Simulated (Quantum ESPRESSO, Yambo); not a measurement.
GaP (F-43m), treated twice.

```cif
data_structure
_symmetry_space_group_name_H-M 'P 1'
_symmetry_Int_Tables_number 1
_cell_length_a 3.8541
_cell_length_b 3.8541
_cell_length_c 3.8541
_cell_angle_alpha 60.000
_cell_angle_beta 60.000
_cell_angle_gamma 60.000
_cell_volume 40.48
loop_
_atom_site_label
_atom_site_type_symbol
_atom_site_fract_x
_atom_site_fract_y
_atom_site_fract_z
_atom_site_occupancy
Ga1 Ga 0.00000 0.00000 0.00000 1
P2 P 0.25000 0.25000 0.25000 1
```

The cell and positions come from the Crystallography Open Database and are kept as given unless a step says otherwise.

The first (Yambo, G0W0 on PBE, norm-conserving files, 4×4×4 mesh, 141 bands, screening to 210.9 eV, Godby-Needs plasmon pole) moved the gap on the mesh from 1.65 eV to 2.29 eV.

Q: What gap does the second give (Yambo, evGW on PBE, norm-conserving files, 4×4×4 mesh, 141 bands, screening to 210.9 eV, Godby-Needs plasmon pole, carried to self-consistency)?

2.48 eV, that is +0.20 eV from the first. Updating W too weakens the screening and widens the gap further.

A denser mesh or path gives a starting gap of 1.59 eV: the GW mesh misses a band edge, so its gaps are not the fundamental one.

The 4×4×4 mesh is coarse for this cell, which bears on the long-range parts of exchange and screening.

Measured cost of this study's runs, whether or not they are used above (PBE, GaP, 2 atoms, cutoff 104 Ry), all on 4 MPI ranks of Arm Neoverse V1, shared host:

| program | run | k-mesh | bands | runs | wall time |
| --- | --- | --- | --- | --- | --- |
| Quantum ESPRESSO's pw.x | SCF | 6×6×6 | – | 1 | 7.6 s |
| Quantum ESPRESSO's pw.x | states at fixed density | 4×4×4 | 141 | 1 | 12 s |

Each time is that of one step. Some steps read the files of earlier runs, which need not all be listed here.

[Paths, hosts, dates, memory and timing lines, banners, echoed tables and standing remarks are left out of the program output.]

[Logs are printed without paths, hosts, clocks, repeated set-up lines and the standing remarks that a program may print on its own settings, such as how far it seeks lower states.]

[Runs of the session that timed out or met a known fault of the program may be left out.]

[Hosts, paths, dates, database ids (printed as entryN), source tags and the programs' standing remarks are cut or masked in the printed files.]

[This study's Quantum ESPRESSO runs used version 7.5.]
